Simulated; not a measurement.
## SiC (F-43m): G0W0 against the exchange fraction of its start

Wanted: the sensitivity of G0W0 for SiC (F-43m) to the exact-exchange fraction.

Main program and level: unnamed code; G0W0 on a series of starts, plane waves, PAW.

**Experimental background.**

- Gap 2.39 eV: band gap at cryogenic temperature; bulk crystal (literature value) (quoted in “Silicon carbide diodes for neutron detection”, 2020, arxiv:2009.14696).

- Gap 2.4 eV: Tauc optical (indirect) gap of annealed polycrystalline 3C-SiC; UV-VIS spectroscopic ellipsometry, Tauc analysis; film (CVD ultrathin polycrystalline film, annealed, about 5 nm grains) (“On-Demand CMOS-Compatible Fabrication of Ultrathin Self-Aligned SiC Nanowire Arrays”, 2018, pmc:6267454).

Report form: the programs' logs are mostly left out.

In doubt: masses and optical values from hybrid runs of this build are listed as unsure, which bears on the screening that GW takes from such a start.

**1. The starting structure**

Symmetry: F-43m, No. 216, cubic system. The conventional cell has a = 4.358 Å, b = 4.358 Å, c = 4.358 Å, α = 90.00°, β = 90.00°, γ = 90.00°. Si has 4 C at 1.89 Å nearest. C has 4 Si at 1.89 Å nearest. Farther neighbours are not listed.

The cell and positions come from the Crystallography Open Database and are kept as given unless a step says otherwise.

**2. Start PBE**

G0W0 replaces the xc potential by the self-energy, built once from these orbitals. Only a window of levels is corrected, while the sums run over the empty bands that the input names. This step takes PAW set soft_1 files.

This step: G0W0 on PBE, plane waves, PAW; PAW set soft_1.

input.yaml reads:

```yaml
crystal:
  lattice:
    - [0.0, 2.179, 2.179]
    - [2.179, 0.0, 2.179]
    - [2.179, 2.179, 0.0]
  atoms:
    - { symbol: Si, position: [0.0, 0.0, 0.0] }
    - { symbol: C, position: [0.25, 0.25, 0.25] }
kpoints:
  mp_grid: { grid: [8, 8, 8] }
hamiltonian:
  xc: pbe
  pseudopotentials: { kind: paw, paw: { folder: soft_1 } }
scf:
  occupations: { method: fixed }
gw:
  n_empty_bands: 86
  ecut_chi: 150.0
  qp_bands: [v2, c2]
  qp_kpoints: band_edges
  screening: { model: contour_deformation }
```

Command:

```sh
$ dft run input.yaml --threads 3 --pin off --max-ram 92160MiB --backend cuda --events-out ev --progress --plain --runs-dir out --devices 1 --max-vram 13GiB
```

It took 19 s on 1 × NVIDIA H100 80GB HBM3 (shared by 6 runs) with 3 threads of AMD EPYC 7R13 (Zen 3), shared host; peak memory 1.1 GiB.

Numbers from this step:

```
bands summed                                 : 90
RPA ε∞ on this mesh (eigenvalues)            : 6.724, 6.724, 6.724
plane waves in the screening matrix          : 65
q-points in the mesh                         : 512
G0W0 gap on the mesh                         : 2.187 eV
k of the valence top                         : 0, 0, 0
k of the conduction bottom                   : 0, -0.5, -0.5
starting gap on the mesh                     : 1.359 eV
Z at the valence top                         : 0.7899
Z at the conduction bottom                   : 0.8187
least direct G0W0 gap on the computed points : 5.593 eV
```

The gap on the mesh goes from 1.36 eV to 2.19 eV, a correction of +0.83 eV. Between the two edge states, bare exchange in place of the xc potential would open the gap by 6.72 eV, and correlation takes back 5.90 eV.

**3. Start PBE with 30 % exact exchange**

The share of exact exchange in the start is moved, to follow start and result together. These starts are built on PBE, whatever the semilocal base run was.

This step: G0W0 on PBE (exact-exchange fraction 0.3), plane waves, PAW; PAW set soft_1.

input.yaml, as its differences from that of step 2:

```diff
@@ -11,3 +11,3 @@
 hamiltonian:
-  xc: pbe
+  xc: { exchange: pbe, correlation: pbe, exx: { coeff: 0.3 } }
   pseudopotentials: { kind: paw, paw: { folder: soft_1 } }
```

It took 42 s on 1 × NVIDIA H100 80GB HBM3 (shared by 6 runs) with 3 threads; peak memory 1.3 GiB.

This step gave:

```yaml
bands_summed: 90
rpa_eps_infinity_on_this_mesh_eigenvalues: 4.966, 4.966, 4.966
plane_waves_in_the_screening_matrix: 65
q_points_in_the_mesh: 512
g0w0_gap_on_the_mesh: 2.832 eV
k_of_the_valence_top: 0, 0, 0
k_of_the_conduction_bottom: 0, -0.5, -0.5
starting_gap_on_the_mesh: 3.275 eV
z_at_the_valence_top: 0.8266
z_at_the_conduction_bottom: 0.8505
least_direct_g0w0_gap_on_the_computed_points: 6.404 eV
```

Against the run with 8×8×8 mesh, 86 empty bands, screening to 150 eV, PAW set soft_1 files on PBE, the gap moves by +0.65 eV, while the start moved by +1.92 eV.

**4. Start PBE with 40 % exact exchange**

This step: G0W0 on PBE (exact-exchange fraction 0.4), plane waves, PAW; PAW set soft_1.

input.yaml, as its differences from that of step 3:

```diff
@@ -11,3 +11,3 @@
 hamiltonian:
-  xc: { exchange: pbe, correlation: pbe, exx: { coeff: 0.3 } }
+  xc: { exchange: pbe, correlation: pbe, exx: { coeff: 0.4 } }
   pseudopotentials: { kind: paw, paw: { folder: soft_1 } }
```

Wall time 61 s (1 × NVIDIA H100 80GB HBM3 (shared by 6 runs) with 3 threads); peak memory 1.4 GiB.

Numbers from this step:

```yaml
bands_summed: 90
rpa_eps_infinity_on_this_mesh_eigenvalues: 4.582, 4.582, 4.582
plane_waves_in_the_screening_matrix: 65
g0w0_gap_on_the_mesh: 3.032 eV
k_of_the_valence_top: 0, 0, 0
k_of_the_conduction_bottom: 0, -0.5, -0.5
starting_gap_on_the_mesh: 3.941 eV
least_direct_g0w0_gap_on_the_computed_points: 6.645 eV
```

Against the run with 8×8×8 mesh, 86 empty bands, screening to 150 eV, PAW set soft_1 files on PBE with 30 % exact exchange, the gap moves by +0.20 eV, while the start moved by +0.67 eV.

**5. Start PBE with 60 % exact exchange**

This step: G0W0 on PBE (exact-exchange fraction 0.6), plane waves, PAW; PAW set soft_1.

input.yaml, as its differences from that of step 4:

```diff
@@ -11,3 +11,3 @@
 hamiltonian:
-  xc: { exchange: pbe, correlation: pbe, exx: { coeff: 0.4 } }
+  xc: { exchange: pbe, correlation: pbe, exx: { coeff: 0.6 } }
   pseudopotentials: { kind: paw, paw: { folder: soft_1 } }
```

The job ended after 61 s (1 × NVIDIA H100 80GB HBM3 (shared by 6 runs) with 3 threads; peak memory 1.4 GiB).

This step gave:

```yaml
bands_summed: 90
rpa_eps_infinity_on_this_mesh_eigenvalues: 3.987, 3.987, 3.987
plane_waves_in_the_screening_matrix: 65
g0w0_gap_on_the_mesh: 3.408 eV
k_of_the_valence_top: 0, 0, 0
k_of_the_conduction_bottom: 0, -0.5, -0.5
starting_gap_on_the_mesh: 5.307 eV
least_direct_g0w0_gap_on_the_computed_points: 7.089 eV
```

Against the run with 8×8×8 mesh, 86 empty bands, screening to 150 eV, PAW set soft_1 files on PBE with 40 % exact exchange, the gap moves by +0.38 eV, while the start moved by +1.37 eV.

**6. Start PBE with 75 % exact exchange**

This step: G0W0 on PBE (exact-exchange fraction 0.75), plane waves, PAW; PAW set soft_1.

input.yaml, as its differences from that of step 5:

```diff
@@ -11,3 +11,3 @@
 hamiltonian:
-  xc: { exchange: pbe, correlation: pbe, exx: { coeff: 0.6 } }
+  xc: { exchange: pbe, correlation: pbe, exx: { coeff: 0.75 } }
   pseudopotentials: { kind: paw, paw: { folder: soft_1 } }
```

Run time: 87 s. Hardware: 1 × NVIDIA H100 80GB HBM3 (shared by 6 runs) with 3 threads; peak memory 1.4 GiB; 58 s of CPU time.

Numbers from this step:

| Property | Result |
| --- | --- |
| bands summed | 90 |
| RPA ε∞ on this mesh (eigenvalues) | 3.647, 3.647, 3.647 |
| plane waves in the screening matrix | 65 |
| G0W0 gap on the mesh | 3.673 eV |
| k of the valence top | 0, 0, 0 |
| k of the conduction bottom | 0, -0.5, -0.5 |
| starting gap on the mesh | 6.357 eV |
| least direct G0W0 gap on the computed points | 7.395 eV |

Against the run with 8×8×8 mesh, 86 empty bands, screening to 150 eV, PAW set soft_1 files on PBE with 60 % exact exchange, the gap moves by +0.26 eV, while the start moved by +1.05 eV.

**7. Start PBE with 90 % exact exchange**

This step: G0W0 on PBE (exact-exchange fraction 0.9), plane waves, PAW; PAW set soft_1.

input.yaml, as its differences from that of step 6:

```diff
@@ -11,3 +11,3 @@
 hamiltonian:
-  xc: { exchange: pbe, correlation: pbe, exx: { coeff: 0.75 } }
+  xc: { exchange: pbe, correlation: pbe, exx: { coeff: 0.9 } }
   pseudopotentials: { kind: paw, paw: { folder: soft_1 } }
```

The job ended after 1.7 min (1 × NVIDIA H100 80GB HBM3 (shared by 6 runs) with 3 threads; peak memory 1.4 GiB).

This step gave:

* bands summed: 90
* RPA ε∞ on this mesh (eigenvalues): 3.371, 3.371, 3.371
* plane waves in the screening matrix: 65
* G0W0 gap on the mesh: 3.923 eV
* k of the valence top: 0, 0, 0
* k of the conduction bottom: 0, -0.5, -0.5
* starting gap on the mesh: 7.428 eV
* least direct G0W0 gap on the computed points: 7.680 eV

Against the run with 8×8×8 mesh, 86 empty bands, screening to 150 eV, PAW set soft_1 files on PBE with 75 % exact exchange, the gap moves by +0.25 eV, while the start moved by +1.07 eV.

**8. Start Hartree-Fock**

This step: G0W0 on Hartree-Fock, plane waves, PAW; PAW set soft_1.

input.yaml, as its differences from that of step 7:

```diff
@@ -11,3 +11,3 @@
 hamiltonian:
-  xc: { exchange: pbe, correlation: pbe, exx: { coeff: 0.9 } }
+  xc: hf
   pseudopotentials: { kind: paw, paw: { folder: soft_1 } }
```

Wall time 90 s (1 × NVIDIA H100 80GB HBM3 (shared by 6 runs) with 3 threads); peak memory 1.4 GiB.

This step gave:

| Quantity | Value |
| --- | --- |
| bands summed | 90 |
| RPA ε∞ on this mesh (eigenvalues) | 3.105, 3.105, 3.105 |
| plane waves in the screening matrix | 65 |
| G0W0 gap on the mesh | 4.061 eV |
| k of the valence top | 0, 0, 0 |
| k of the conduction bottom | 0, -0.5, -0.5 |
| starting gap on the mesh | 8.665 eV |
| least direct G0W0 gap on the computed points | 7.860 eV |

Against the run with 8×8×8 mesh, 86 empty bands, screening to 150 eV, PAW set soft_1 files on PBE with 90 % exact exchange, the gap moves by +0.14 eV, while the start moved by +1.24 eV.

**9. The series**

All with 8×8×8 mesh, 86 empty bands, screening to 150 eV, PAW set soft_1 files. The hybrids mix exact exchange into PBE; the row at zero is PBE, and that at one is Hartree-Fock, without correlation. Times are wall times on 1 × NVIDIA H100 80GB HBM3 (shared by 6 runs) with 3 threads of AMD EPYC 7R13 (Zen 3), shared host. The host was busy with other work, so they are no guide to cost.

```tsv
exact-exchange fraction	starting gap (eV)	G0W0 gap (eV)	shift (eV)	mean RPA ε∞	time
0	1.36	2.19	+0.83	6.72	19 s
0.3	3.28	2.83	−0.44	4.97	42 s
0.4	3.94	3.03	−0.91	4.58	61 s
0.6	5.31	3.41	−1.90	3.99	61 s
0.75	6.36	3.67	−2.68	3.65	87 s
0.9	7.43	3.92	−3.51	3.37	1.7 min
1	8.67	4.06	−4.60	3.11	90 s
```

How the two edges are built up, in eV (the quasiparticle level is the starting level plus Σx plus Σc less Vxc):

```tsv
run	edge	start	Σx	Σc	Vxc	Z	QP
PBE	valence top	9.48	-18.31	1.96	-15.73	0.79	8.87
PBE	conduction bottom	10.84	-7.21	-3.94	-11.36	0.82	11.06
Hartree-Fock	valence top	6.70	-18.67	1.47	-18.66	0.88	8.16
Hartree-Fock	conduction bottom	15.37	-6.36	-3.16	-6.37	0.90	12.22
```

For a hybrid start, Vxc holds its share of exact exchange.

**10. What came out**

```
PBE                          : start 1.36 eV, G0W0 2.19 eV
PBE with 30 % exact exchange : start 3.28 eV, G0W0 2.83 eV
PBE with 40 % exact exchange : start 3.94 eV, G0W0 3.03 eV
PBE with 60 % exact exchange : start 5.31 eV, G0W0 3.41 eV
PBE with 75 % exact exchange : start 6.36 eV, G0W0 3.67 eV
PBE with 90 % exact exchange : start 7.43 eV, G0W0 3.92 eV
Hartree-Fock                 : start 8.67 eV, G0W0 4.06 eV
known limits                 : not at the basis limit
```

**Reading.** From 0 to 1 the starting gap changes by +7.31 eV and the G0W0 gap by +1.87 eV, while the mean ε∞ goes from 6.72 to 3.11. The correction changes sign near 0.20, where start and G0W0 agree at about 2.61 eV; one over ε∞ there is 0.18. Against experiment, by G0W0@PBE: the gap of 2.19 eV lies −0.20 eV from the measured 2.39 eV (kind not stated, quoted 2020); the gap of 2.19 eV lies −0.21 eV from the measured 2.4 eV (indirect, 2018). The fundamental gap at the top of the series is 4.06 eV. These are gaps on a coarse mesh. The calculation has static nuclei and no excitons; a measured gap holds zero-point and thermal motion, which mostly lowers it. Bands and cutoff are finite, so the gap is not at the basis limit. The miss can reach some tenths of an eV and take either sign; the mesh is an error of its own.

[Paths, hosts, dates, memory and timing lines, banners, echoed tables and standing remarks are left out of the program output.]

[Logs are printed without paths, hosts, clocks, repeated set-up lines and the standing remarks that a program may print on its own settings, such as how far it seeks lower states.]

[Runs of the session that timed out or met a known fault of the program may be left out.]

[Cells called generated may have been cut or substituted from an entry of the Crystallography Open Database or the Materials Project.]

[Hosts, paths, dates, database ids (printed as entryN), source tags and the programs' standing remarks are cut or masked in the printed files.]
